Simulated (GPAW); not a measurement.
# GaP (P6_3mc): G0W0 on several meshes in GPAW

How does the mesh move the gap of GaP (P6_3mc)?

Method: LDA and many-body steps on it, plane waves, in GPAW 26.7.0.

Report form: the programs' logs are mostly left out.

### Step 1. Starting point

It takes space group P6_3mc (No. 186, hexagonal). Conventional cell: a = 3.842 Å, b = 3.842 Å, c = 6.333 Å, α = 90.00°, β = 90.00°, γ = 120.00°. Nearest to Ga lie 4 P at 2.36 to 2.37 Å. P has 4 Ga at 2.36 to 2.37 Å nearest. Farther neighbours are not listed.

Structure file:

```xyz
4
Lattice="3.8417 0.0000 0.0000 -1.9209 3.3270 0.0000 0.0000 0.0000 6.3329" Properties=species:S:1:pos:R:3 pbc="T T T"
Ga    1.9209    1.1090    3.1668
Ga    0.0000    2.2180    0.0003
P     1.9209    1.1090    5.5346
P     0.0000    2.2180    2.3682
```

The cell and positions are those that the Materials Project relaxed with its own functionals (PBE, PBE+U or r2SCAN), kept fixed. This is not the form that GaP usually takes at ambient conditions.

### Step 2. Empty states on the mesh, 3×3×2 mesh, 529 bands

This step: GPAW 26.7.0; DFT, LDA, plane waves, PAW.

The sums over transitions need many empty states on a uniform mesh; this step solves for them.

Input file run.py:

```python
import json
import numpy as np
from gpaw.mpi import world
from gpaw import GPAW

calc = GPAW('gs.gpw').fixed_density(kpts={'size': (3, 3, 2), 'gamma': True},
    parallel={'domain': 1, 'band': 1},
    txt='nscf.txt')
calc.diagonalize_full_hamiltonian(nbands=529)
calc.write('full.gpw', mode='all')
res = {}
kpts = calc.get_ibz_k_points()
res['kpts'] = kpts
res['eigenvalues'] = [calc.get_eigenvalues(kpt=k) for k in range(len(kpts))]
res['n_electrons'] = calc.get_number_of_electrons()

if world.rank == 0:
    with open('result.json', 'w') as f:
        json.dump(res, f, default=lambda x: x.tolist())
```

Run with:

```console
> mpirun -n 4 gpaw python run.py
```

Wall time 13 s (4 MPI ranks of Arm Neoverse V2, shared host); peak memory 1.5 GiB.

This step gave:

```
gap                                                           : 1.244 eV
k of the valence top                                          : 0, 0, 0
k of the conduction bottom                                    : 0, 0, 0
least direct gap                                              : 1.244 eV
k points computed                                             : 6
lowest point of the top converged band, above the valence top : 184.7803 eV
```

On this mesh the gap is 1.244 eV.

### Step 3. 3×3×2

G0W0 replaces the xc potential by the self-energy, built once from these orbitals. Only a window of levels is corrected, while the sums run over the empty bands that the input names.

This step: G0W0 on LDA, plane waves, PAW.

Input file run.py:

```python
import json
import numpy as np
from gpaw.mpi import world
from gpaw.response.g0w0 import G0W0

gw = G0W0('full.gpw',
    filename='gw',
    kpts=[0],
    bands=(6, 10),
    ecut=60,
    nbands=85,
    integrate_gamma='WS',
    ppa=True)
gw.calculate()
res = {mode: {k: v for k, v in r.items() if k != 'sigma_eskwn'}
       for mode, r in gw.all_results.items()}

if world.rank == 0:
    with open('result.json', 'w') as f:
        json.dump(res, f, default=lambda x: x.tolist())
```

Run with:

```console
> mpirun -n 4 gpaw python run.py
```

The job ended after 5.5 s (4 MPI ranks; peak memory 0.86 GiB; 22 s of CPU time).

This step gave:

- G0W0 gap on the points computed: 2.233 eV
- least direct G0W0 gap on the computed points: 2.233 eV
- Z at the valence top: 0.7788
- Z at the conduction bottom: 0.7927
- starting gap on the mesh: 1.244 eV
- k of the valence top: 0, 0, 0
- k of the conduction bottom: 0, 0, 0

The gap on the mesh goes from 1.24 eV to 2.23 eV, a correction of +0.99 eV.

### Step 4. Empty states on the mesh, 6×6×4 mesh, 95 bands

This step: DFT, LDA, plane waves, PAW.

Input file run.py:

```python
import json
import numpy as np
from gpaw.mpi import world
from gpaw import GPAW

calc = GPAW('gs.gpw').fixed_density(kpts={'size': (6, 6, 4), 'gamma': True},
    nbands=110,
    convergence={'bands': 95},
    txt='nscf.txt')
calc.write('full.gpw', mode='all')
res = {}
kpts = calc.get_ibz_k_points()
res['kpts'] = kpts
res['eigenvalues'] = [calc.get_eigenvalues(kpt=k) for k in range(len(kpts))]
res['n_electrons'] = calc.get_number_of_electrons()

if world.rank == 0:
    with open('result.json', 'w') as f:
        json.dump(res, f, default=lambda x: x.tolist())
```

Run with:

```console
> mpirun -n 4 gpaw python run.py
```

The job ended after 23 s (4 MPI ranks; peak memory 0.76 GiB).

This step gave:

```
gap                                                           : 1.244 eV
k of the valence top                                          : 0, 0, 0
k of the conduction bottom                                    : 0, 0, 0
least direct gap                                              : 1.244 eV
k points computed                                             : 24
lowest point of the top converged band, above the valence top : 48.85 eV
```

On this mesh the gap is 1.244 eV.

### Step 5. 6×6×4

This step: G0W0 on LDA, plane waves, PAW.

Input file run.py:

```python
import json
import numpy as np
from gpaw.mpi import world
from gpaw.response.g0w0 import G0W0

gw = G0W0('full.gpw',
    filename='gw',
    kpts=[0],
    bands=(6, 10),
    ecut=60,
    nbands=85,
    integrate_gamma='WS',
    ppa=True)
gw.calculate()
res = {mode: {k: v for k, v in r.items() if k != 'sigma_eskwn'}
       for mode, r in gw.all_results.items()}

if world.rank == 0:
    with open('result.json', 'w') as f:
        json.dump(res, f, default=lambda x: x.tolist())
```

Run with:

```console
> mpirun -n 4 gpaw python run.py
```

It took 52 s on 4 MPI ranks; peak memory 1.2 GiB; 3.5 min of CPU time.

Numbers from this step:

| Property | Result |
| --- | --- |
| G0W0 gap on the points computed | 2.145 eV |
| least direct G0W0 gap on the computed points | 2.145 eV |
| Z at the valence top | 0.7787 |
| Z at the conduction bottom | 0.7947 |
| starting gap on the mesh | 1.244 eV |
| k of the valence top | 0, 0, 0 |
| k of the conduction bottom | 0, 0, 0 |

Against G0W0 in GPAW (3×3×2 mesh, 85 bands, screening to 60 eV, Godby-Needs plasmon pole), the gap moves by −0.088 eV.

### Step 6. Side by side

Times are wall times on 4 MPI ranks of Arm Neoverse V2, shared host, good to a factor of about two.

| run | mesh | bands | screening cutoff (eV) | DFT gap (eV) | gap on the mesh (eV) | direct (eV) | time |
| --- | --- | --- | --- | --- | --- | --- | --- |
| 3×3×2 | 3×3×2 | 85 | 60 | 1.244 | 2.233 | 2.233 | 5.5 s |
| 6×6×4 | 6×6×4 | 85 | 60 | 1.244 | 2.145 | 2.145 | 52 s |

### Step 7. Outcome

```yaml
3x3x2: 2.233 eV
6x6x4: 2.145 eV
known_limits: not at the basis limit; no spin-orbit coupling; coarse k mesh
```

In words: 6×6×4: −0.088 eV against 3×3×2. Bands and cutoff are finite, so the gap is not at the basis limit. The miss can reach some tenths of an eV and take either sign; the mesh is an error of its own. These stock PAW sets were not made for GW; the filled d or f shell of Ga lies in the frozen core, which bears on start and correction. In the G0W0 runs levels were corrected at 1 k point alone, so a gap called «on the mesh» is the least over those, and an edge elsewhere would be missed. The 3×3×2 mesh is coarse for this cell, which bears on the long-range parts of exchange and screening. The many-body steps are scalar-relativistic: spin-orbit coupling is not in them.

[Paths, hosts, dates, memory and timing lines, banners, echoed tables and standing remarks are left out of the program output.]

[Logs are printed without paths, hosts, clocks, repeated set-up lines and the standing remarks that a program may print on its own settings, such as how far it seeks lower states.]

[Runs of the session that timed out or met a known fault of the program may be left out.]

[Hosts, paths, dates, database ids (printed as entryN), source tags and the programs' standing remarks are cut or masked in the printed files.]
